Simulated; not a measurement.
# Preparing NbPO5 (P4/nmm) as a host crystal

Before any defect goes in: NbPO5 (P4/nmm) at rest, and how it screens a charge.

Calculated with an electronic-structure code; plane-wave PAW DFT, PBEsol; relaxation of the host's cell and atoms, in the first sound run; inputs show where later runs differ.

## Step 1: The structure

The structure is tetragonal, space group P4/nmm (No. 129). Conventional cell: a = 6.513 Å, b = 6.513 Å, c = 4.213 Å, α = 90.00°, β = 90.00°, γ = 90.00°. Nb has 5 O at 1.78 to 2.02 Å nearest. Nearest to P lie 4 O at 1.54 Å. Nearest to O lie 1 P at 1.54 Å and 1 Nb at 2.02 Å. Nearest to O lie 1 Nb at 1.78 Å. Farther neighbours and most contacts between anions are not listed.

## Step 2: Host cell relaxation

Lattice and positions are set free, within the symmetry that the program keeps.

Contents of cell/input.yaml:

```yaml
crystal:
  lattice:
    - [6.513189, 0.0, 0.0]
    - [0.0, 6.513189, 0.0]
    - [0.0, 0.0, 4.213442]
  atoms:
    - { symbol: Nb, position: [0.5, 0.0, 0.223491] }
    - { symbol: Nb, position: [0.0, 0.5, 0.776509] }
    - { symbol: P, position: [0.0, 0.0, 0.5] }
    - { symbol: P, position: [0.5, 0.5, 0.5] }
    - { symbol: O, position: [0.0, 0.806536, 0.710233] }
    - { symbol: O, position: [0.0, 0.193464, 0.710233] }
    - { symbol: O, position: [0.0, 0.5, 0.199646] }
    - { symbol: O, position: [0.5, 0.0, 0.800354] }
    - { symbol: O, position: [0.693464, 0.5, 0.710233] }
    - { symbol: O, position: [0.306536, 0.5, 0.710233] }
    - { symbol: O, position: [0.193464, 0.0, 0.289767] }
    - { symbol: O, position: [0.5, 0.306536, 0.289767] }
    - { symbol: O, position: [0.5, 0.693464, 0.289767] }
    - { symbol: O, position: [0.806536, 0.0, 0.289767] }
basis:
  ecutwfc: 420
  xc_grid: 2
hamiltonian:
  xc: pbesol
kpoints:
  mp_grid: { grid: [5, 5, 7] }
scf:
  occupations: { method: fixed }
  max_iter: 100
relax:
  f_tol: 0.005
  max_steps: 60
  cell: {}
output:
  forces: true
  stress: true
checkpoint:
  write: "../cell.run"
  compress: false
  write_wavefunctions: false
  write_every: 100000
```

The run is started by

```bash
> dft run input.yaml --threads 8 --pin off --max-ram 14131MiB --backend cpu --events-out ev --progress --plain --runs-dir out
```

Numbers of over 12 decimals in the logs are rounded to 6 here.

The log of the run:

```text
[... repeated set-up lines and file paths are left out, and long positions are rounded to six places ...]
Engine: dft, aarch64-unknown-linux-gnu
Pseudopotentials: kind: paw
Pseudopotential: Nb, paw, valence charge 13, recommended cutoff 420 eV (normal), Nb.paw
Pseudopotential: P, paw, valence charge 5, recommended cutoff 420 eV (normal), P.paw
Pseudopotential: O, paw, valence charge 6, recommended cutoff 420 eV (normal), O.paw
Functional definition: PBEsol
  exchange = pbesol_x
  correlation = pbesol_c
Crystal: 14 atoms, lattice volume = 178.741 Å³
Basis set: ecut = 420 eV, 3451 PW (Γ), exchange–correlation on 90×90×60 points (8 copies of the dense FFT grid, shifted against one another)
Bands: 62, of which v1, the nominal top of the filled ones, is band 48 counted from 1 (47 counted from 0)
Symmetry: 16 space group operations
Space group: P4/nmm (ITA 129), of the structure as read, at distance tolerance 5.6e-5 Å
k-points: 24 of 175
Non-local potential: Nb, projectors of the file, l = 0: 3, l = 1: 2, l = 2: 2, l = 3: 1
Non-local potential: P, projectors of the file, l = 0: 2, l = 1: 2, l = 2: 2
Non-local potential: O, projectors of the file, l = 0: 2, l = 1: 2, l = 2: 1
PAW form: soft (Blöchl's): semilocal exchange-correlation on the pseudo side does not see the compensation charge
PAW frozen core: Nb, regenerated for the run's functional, and the local potential with it (the file was generated under x = pbe(κ = 0.804, μ = 0.219515), c = pbe(β = 0.066725))
PAW frozen core: P, regenerated for the run's functional, and the local potential with it (the file was generated under x = pbe(κ = 0.804, μ = 0.219515), c = pbe(β = 0.066725))
PAW frozen core: O, regenerated for the run's functional, and the local potential with it (the file was generated under x = pbe(κ = 0.804, μ = 0.219515), c = pbe(β = 0.066725))
PAW one-centre angular grid: Nb, 590 points (default); XC on 64 Gauss nodes
PAW one-centre angular grid: P, 110 points (default); XC on 64 Gauss nodes
PAW one-centre angular grid: O, 110 points (default); XC on 64 Gauss nodes
Initial density: superposition of atomic densities (neutral atoms: chi_scale 0, normalization atom), corrected by the library's trained network
Initial wavefunctions: pseudopotential atomic-orbital guess
Functional: x = pbesol(κ = 0.804, μ = 0.123457), c = pbesol(β = 0.046)
SCF iter   1: F=—  HF=-16089.235831 eV  |F-HF|=—  |Δ(HF+E_count)|=         —  Δρ=1.55e-2  dr2=3.76e-1  ethr=1.77e-3  ⟨swp⟩=5.0  Hψ=5738  notcnv=0  defer=251
preconditioner: auto → Resta (q_TF=auto, 2.460 Å⁻¹)  ε∞=4.6  [insulator: Δε(μ)=2.933 eV  Ē_g=13.110 eV  n_scr=46 (ndim 8)  ℏωp=24.8 eV  f_vac=0.092  ε∞_Penn≈4.6]
SCF iter   2: F=—  HF=-16089.167836 eV  |F-HF|=—  |Δ(HF+E_count)|=   6.80e-2  Δρ=6.23e-3  dr2=7.31e-2  ethr=3.91e-4  ⟨swp⟩=2.3  Hψ=2512  notcnv=0  defer=284
SCF iter   3: F=—  HF=-16089.155579 eV  |F-HF|=—  |Δ(HF+E_count)|=   1.23e-2  Δρ=1.64e-3  dr2=4.01e-3  ethr=7.62e-5  ⟨swp⟩=3.0  Hψ=2186  notcnv=0  defer=168
automatic band count: iteration 3 solves 57 bands in place of 62: the levels show a gap, and the empty bands left out lie too high to hold charge; the band table lists the bands solved (type scf.n_extra_bands for more)
SCF iter   4: F=—  HF=-16089.155367 eV  |F-HF|=—  |Δ(HF+E_count)|=   2.12e-4  Δρ=7.60e-4  dr2=8.44e-4  ethr=4.18e-6  ⟨swp⟩=2.8  Hψ=2185  notcnv=0  defer=167
SCF iter   5: F=—  HF=-16089.155449 eV  |F-HF|=—  |Δ(HF+E_count)|=   8.17e-5  Δρ=2.35e-4  dr2=9.12e-5  ethr=8.80e-7  ⟨swp⟩=2.8  Hψ=2603  notcnv=0  defer=167
SCF iter   6: F=—  HF=-16089.155497 eV  |F-HF|=—  |Δ(HF+E_count)|=   4.79e-5  Δρ=4.83e-5  dr2=6.13e-6  ethr=9.50e-8  ⟨swp⟩=2.0  Hψ=2053  notcnv=0  defer=146
SCF iter   7: F=—  HF=-16089.155502 eV  |F-HF|=—  |Δ(HF+E_count)|=   4.80e-6  Δρ=1.90e-5  dr2=7.20e-7  ethr=6.39e-9  ⟨swp⟩=2.1  Hψ=2129  notcnv=0  defer=136
SCF iter   8: F=-16089.155502 eV  HF=-16089.155502 eV  |F-HF|=3.70e-8  |Δ(HF+E_count)|=   3.91e-7  Δρ=3.26e-6  dr2=2.24e-8  ethr=1.04e-10  ⟨swp⟩=5.8  Hψ=5391  notcnv=0
SCF 1 converged in 8 iterations: F = -16089.155502 eV  dr2 = 2.24e-8
  greatest PAW one-centre occupation: 0.998 electrons in one spin orbital (limit 2), on the Nb atom at site 1 (counted from 0), in its partial waves of l = 0
relax step   1: F+E_penalty+E_count = -16089.15550222 eV  Δ(F+E_penalty+E_count) = +0.000e0 eV  max|allowed force component| = 9.678e-1 eV/Å  Δτ_max = 0.0000 Å  P = -6.669 GPa  Ω = 178.741 Å³  (8 SCF iters, dr2 threshold 1.00e-7 eV, accepted)
[... the SCF cycles and remarks between the steps are left out from here to the last step ...]
relax step   2: F+E_penalty+E_count = -16089.37091442 eV  Δ(F+E_penalty+E_count) = -2.154e-1 eV  max|allowed force component| = 4.540e-1 eV/Å  Δτ_max = 0.0620 Å  P = +0.890 GPa  Ω = 168.971 Å³  energy of the carried Pulay correction = +4.382e-2 eV  (7 SCF iters, dr2 threshold 1.40e-6 eV, accepted)
relax step   3: F+E_penalty+E_count = -16089.37214712 eV  Δ(F+E_penalty+E_count) = -1.233e-3 eV  max|allowed force component| = 8.991e-2 eV/Å  Δτ_max = 0.0226 Å  P = -0.213 GPa  Ω = 170.678 Å³  energy of the carried Pulay correction = +3.599e-2 eV  (6 SCF iters, dr2 threshold 1.40e-6 eV, accepted)
relax step   4: F+E_penalty+E_count = -16089.37433412 eV  Δ(F+E_penalty+E_count) = -2.187e-3 eV  max|allowed force component| = 9.018e-2 eV/Å  Δτ_max = 0.0035 Å  P = -0.049 GPa  Ω = 170.400 Å³  energy of the carried Pulay correction = +3.726e-2 eV  (5 SCF iters, dr2 threshold 5.05e-7 eV, accepted)
relax step   5: F+E_penalty+E_count = -16089.37746193 eV  Δ(F+E_penalty+E_count) = -3.128e-3 eV  max|allowed force component| = 3.795e-2 eV/Å  Δτ_max = 0.0058 Å  P = +0.141 GPa  Ω = 169.943 Å³  energy of the carried Pulay correction = +3.935e-2 eV  (6 SCF iters, dr2 threshold 5.08e-7 eV, accepted)
relax step   6: F+E_penalty+E_count = -16089.37762065 eV  Δ(F+E_penalty+E_count) = -1.587e-4 eV  max|allowed force component| = 1.051e-2 eV/Å  Δτ_max = 0.0020 Å  P = +0.068 GPa  Ω = 169.938 Å³  energy of the carried Pulay correction = +3.938e-2 eV  (5 SCF iters, dr2 threshold 9.00e-8 eV, accepted)
relax step   7: F+E_penalty+E_count = -16089.37728827 eV  Δ(F+E_penalty+E_count) = +3.324e-4 eV  max|allowed force component| = 6.205e-3 eV/Å  Δτ_max = 0.0013 Å  P = +0.007 GPa  Ω = 170.015 Å³  energy of the carried Pulay correction = +3.902e-2 eV  (6 SCF iters, dr2 threshold 1.36e-8 eV, accepted)
relax step   8: F+E_penalty+E_count = -16089.37737830 eV  Δ(F+E_penalty+E_count) = -9.002e-5 eV  max|allowed force component| = 9.830e-4 eV/Å  Δτ_max = 0.0005 Å  P = +0.003 GPa  Ω = 169.997 Å³  energy of the carried Pulay correction = +3.911e-2 eV  (5 SCF iters, dr2 threshold 2.41e-9 eV, accepted)
relax step   9: F+E_penalty+E_count = -16089.34817694 eV  Δ(F+E_penalty+E_count) = +2.920e-2 eV  max|allowed force component| = 1.540e-3 eV/Å  Δτ_max = 0.0000 Å  P = -0.330 GPa  Ω = 169.997 Å³  stress off target by 4.14e-1 GPa  SCF on the basis re-selected at this cell (its energy is not comparable with the rows above)  (7 SCF iters)
relax step  10: F+E_penalty+E_count = -16089.34825922 eV  Δ(F+E_penalty+E_count) = -8.229e-5 eV  max|allowed force component| = 6.590e-3 eV/Å  Δτ_max = 0.0004 Å  P = -0.289 GPa  Ω = 169.981 Å³  energy of the carried Pulay correction = +7.345e-5 eV  (3 SCF iters, dr2 threshold 4.30e-7 eV, accepted)
relax step  11: F+E_penalty+E_count = -16089.35295046 eV  Δ(F+E_penalty+E_count) = -4.691e-3 eV  max|allowed force component| = 6.925e-2 eV/Å  Δτ_max = 0.0143 Å  P = +0.126 GPa  Ω = 168.972 Å³  energy of the carried Pulay correction = +4.661e-3 eV  (6 SCF iters, dr2 threshold 4.00e-7 eV, accepted)
relax step  12: F+E_penalty+E_count = -16089.35197717 eV  Δ(F+E_penalty+E_count) = +9.733e-4 eV  max|allowed force component| = 6.066e-3 eV/Å  Δτ_max = 0.0058 Å  P = +0.008 GPa  Ω = 169.332 Å³  energy of the carried Pulay correction = +3.034e-3 eV  (6 SCF iters, dr2 threshold 3.89e-7 eV, accepted)
relax step  13: F+E_penalty+E_count = -16089.35185011 eV  Δ(F+E_penalty+E_count) = +1.271e-4 eV  max|allowed force component| = 1.999e-3 eV/Å  Δτ_max = 0.0007 Å  P = +0.003 GPa  Ω = 169.362 Å³  energy of the carried Pulay correction = +2.901e-3 eV  (6 SCF iters, dr2 threshold 2.30e-9 eV, accepted)
iter 1 solved again at ethr=2.92e-7 eV; its pass at ethr=3.10e-3 eV (dr2=2.80e-4 eV) is discarded
SCF iter   1: F=—  HF=-16089.349149 eV  |F-HF|=—  |Δ(HF+E_count)|=         —  Δρ=3.90e-5  dr2=3.58e-7  ethr=2.92e-7  ⟨swp⟩=3.8  Hψ=9535  notcnv=0  defer=287
SCF iter   2: F=—  HF=-16089.349104 eV  |F-HF|=—  |Δ(HF+E_count)|=   4.55e-5  Δρ=1.87e-5  dr2=8.45e-8  ethr=3.73e-10  ⟨swp⟩=3.1  Hψ=3022  notcnv=0  defer=286
SCF iter   3: F=—  HF=-16089.349104 eV  |F-HF|=—  |Δ(HF+E_count)|=   1.61e-7  Δρ=5.40e-6  dr2=1.13e-8  ethr=8.80e-11  ⟨swp⟩=2.2  Hψ=2072  notcnv=0  defer=286
SCF iter   4: F=—  HF=-16089.349104 eV  |F-HF|=—  |Δ(HF+E_count)|=   1.10e-8  Δρ=9.91e-7  dr2=1.14e-9  ethr=1.18e-11  ⟨swp⟩=2.0  Hψ=2177  notcnv=0  defer=284
SCF iter   5: F=—  HF=-16089.349104 eV  |F-HF|=—  |Δ(HF+E_count)|=  2.36e-11  Δρ=4.01e-7  dr2=1.82e-10  ethr=1.19e-12  ⟨swp⟩=2.1  Hψ=2076  notcnv=0  defer=284
SCF iter   6: F=-16089.349104 eV  HF=-16089.349104 eV  |F-HF|=0.00e0  |Δ(HF+E_count)|=  1.27e-11  Δρ=1.19e-7  dr2=1.09e-11  ethr=1.00e-12  ⟨swp⟩=4.6  Hψ=4511  notcnv=0
SCF 14 converged in 6 iterations: F = -16089.349104 eV  dr2 = 1.09e-11
relax step  14: F+E_penalty+E_count = -16089.34910413 eV  Δ(F+E_penalty+E_count) = +2.746e-3 eV  max|allowed force component| = 2.080e-3 eV/Å  Δτ_max = 0.0000 Å  P = -0.015 GPa  Ω = 169.362 Å³  stress off target by 3.40e-2 GPa  SCF on the basis re-selected at this cell (its energy is not comparable with the rows above)  (6 SCF iters)
basis re-selected at this cell: Δ(F+E_penalty+E_count) = +2.746e-3 eV, ΔP = -0.018 GPa vs the last step (what re-selecting the basis moved, of the pressure what is left beyond the Pulay correction that the steps carried, after the strain that the cell walked [...]
SCF converged after 6 iterations
Free energy (F): -16089.349104 eV
Harris-Foulkes:  -16089.349104 eV  (|F-HF|=0.00e0)
Internal energy: -16089.349104 eV  (E = F + TS)
E sigma→0 (E₀):  -16089.349104 eV
Fermi energy:    5.596614 eV
--- Per-component energies (eV) ---
  E_band       = -607.228687
  E_kinetic    = 2703.615836
  E_local      = -6445.109162  (includes V_loc(G=0)·N_el)
  E_nonlocal   = 777.708316
  E_hartree    = 2214.675161
  E_xc         = -1200.340316
  E_vxc        = -1481.909355  (∫ρ·V_xc dr)
  E_paw        = -8668.043258  (= ΣΔE_a)
  E_vpaw       = -590.909266  (= ΣTr[D̂ρ^β])
  E_aug_tail   = 0.024733  (compensation charges beyond the density's cutoff)
  E_ewald      = -5472.702902
  E_core_change = 0.822489  (= ΣΔE_core)
  E_smearing   = -0.000000  (= −TS)
  E_closure    = 0.000000  (closes the sum)
  Σ components = -16089.349104   (vs F -16089.349104, Δ=0.00e0)
--- Forces (eV/Å), atoms counted from 1 ---
  atom   1  Nb     0.00000000     0.00000000    -0.00207955
  atom   2  Nb     0.00000000     0.00000000     0.00207955
  atom   3  P      0.00000000     0.00000000    -0.00000000
  atom   4  P      0.00000000     0.00000000    -0.00000000
  atom   5  O     -0.00000000    -0.00012695     0.00046107
  atom   6  O      0.00000000     0.00012695     0.00046107
  atom   7  O      0.00000000     0.00000000    -0.00173997
  atom   8  O      0.00000000     0.00000000     0.00173997
  atom   9  O      0.00012695    -0.00000000     0.00046107
  atom  10  O     -0.00012695     0.00000000     0.00046107
  atom  11  O      0.00012695    -0.00000000    -0.00046107
  atom  12  O     -0.00000000    -0.00012695    -0.00046107
  atom  13  O      0.00000000     0.00012695    -0.00046107
  atom  14  O     -0.00012695     0.00000000    -0.00046107
  max |Σ_I F_I| component: 2.17e-17 eV/Å
--- Stress (GPa, compression-positive) ---
       -0.005757       0.000000       0.000000
        0.000000      -0.005757       0.000000
        0.000000       0.000000      -0.034008
  P = ⅓ Tr σ = -0.0152 GPa (-0.152 kbar)
--- Relaxed structure (12 steps of the walk, 12 accepted, 2 SCFs on fresh bases) ---
  F+E_penalty+E_count = -16089.34910413 eV   max|allowed force component| = 2.080e-3 eV/Å   (the final SCF, on the basis selected at the relaxed cell)
  cell:  # Å, volume = 169.3616 Å³
    - [6.448344, 0, 0.0]
    - [0, 6.448344, 0.0]
    - [0.0, 0.0, 4.073039]
  atoms:
    - { symbol: Nb, position: [0.5, 0, 0.221414] }
    - { symbol: Nb, position: [0, 0.5, 0.778586] }
    - { symbol: P, position: [0, 0, 0.5] }
    - { symbol: P, position: [0.5, 0.5, 0.5] }
    - { symbol: O, position: [0, 0.804916, 0.716305] }
    - { symbol: O, position: [0, 0.195084, 0.716305] }
    - { symbol: O, position: [0, 0.5, 0.212899] }
    - { symbol: O, position: [0.5, 0, 0.787101] }
    - { symbol: O, position: [0.695084, 0.5, 0.716305] }
    - { symbol: O, position: [0.304916, 0.5, 0.716305] }
    - { symbol: O, position: [0.195084, 0, 0.283695] }
    - { symbol: O, position: [0.5, 0.304916, 0.283695] }
    - { symbol: O, position: [0.5, 0.695084, 0.283695] }
    - { symbol: O, position: [0.804916, 0, 0.283695] }
```

The job ended after 26 s (8 threads of Arm Neoverse V2, shared host; peak memory 0.88 GiB; 3.1 min of CPU time).

Relaxation path:

| step | energy less that of the first step (eV) | largest force component (eV/Å) | pressure (GPa) | volume (Å³) |
| --- | --- | --- | --- | --- |
| 1 | 0.0000 | 0.9678 | -6.67 | 178.74 |
| 2 | -0.2154 | 0.4540 | 0.89 | 168.97 |
| 3 | -0.2166 | 0.0899 | -0.21 | 170.68 |
| 4 | -0.2188 | 0.0902 | -0.05 | 170.40 |
| 5 | -0.2220 | 0.0379 | 0.14 | 169.94 |
| 6 | -0.2221 | 0.0105 | 0.07 | 169.94 |
| 7 | -0.2218 | 0.0062 | 0.01 | 170.02 |
| 8 | -0.2219 | 0.0010 | 0.00 | 170.00 |
| 9 | -0.1927 | 0.0015 | -0.33 | 170.00 |
| 10 | -0.1928 | 0.0066 | -0.29 | 169.98 |
| 11 | -0.1974 | 0.0693 | 0.13 | 168.97 |
| 12 | -0.1965 | 0.0061 | 0.01 | 169.33 |
| 13 | -0.1963 | 0.0020 | 0.00 | 169.36 |
| 14* | -0.1936 | 0.0021 | -0.02 | 169.36 |

Relaxation steps marked * repeat the geometry before them on a plane-wave basis chosen anew for their cell, so energy and pressure can jump there. The log counts 2 steps on a newly chosen plane-wave basis, not all of them marked here; energy and pressure can jump at such steps.

Forces are held to the 16 operations that the run works with; a distortion that breaks them can't arise in this run.

| conventional cell, symmetrised | before | after | change |
| --- | --- | --- | --- |
| a (Å) | 6.513 | 6.448 | -1.0 % |
| b (Å) | 6.513 | 6.448 | -1.0 % |
| c (Å) | 4.213 | 4.073 | -3.3 % |
| volume (Å³/atom) | 12.77 | 12.10 | -5.2 % |

The atoms that moved most (Å, as changes of fractional coordinates times the final cell):

| atom | dx | dy | dz | length |
| --- | --- | --- | --- | --- |
| O7 | 0.000 | 0.000 | 0.054 | 0.054 |
| O8 | 0.000 | 0.000 | -0.054 | 0.054 |
| O13 | 0.000 | 0.010 | -0.025 | 0.027 |
| O9 | 0.010 | 0.000 | 0.025 | 0.027 |
| O6 | 0.000 | 0.010 | 0.025 | 0.027 |
| O11 | 0.010 | 0.000 | -0.025 | 0.027 |
| O10 | -0.010 | 0.000 | 0.025 | 0.027 |
| O5 | 0.000 | -0.010 | 0.025 | 0.027 |

Numbers from this step:

```yaml
pressure: -0.01517 GPa
```

The relaxation ends with a largest force component of 0.0021 eV/Å and a pressure of -0.02 GPa.

(Continued in part 2 of 3.)

[Logs are printed without paths, hosts, clocks, repeated set-up lines and the standing remarks that a program may print on its own settings, such as how far it seeks lower states.]

[Hosts, paths, dates, database ids (printed as entryN), source tags and the programs' standing remarks are cut or masked in the printed files.]

[Runs of the host that timed out are not shown.]

[For some hosts the program warned that the k-mesh of the response run may be too coarse for force constants and the static dielectric constant; such warnings are not always shown.]
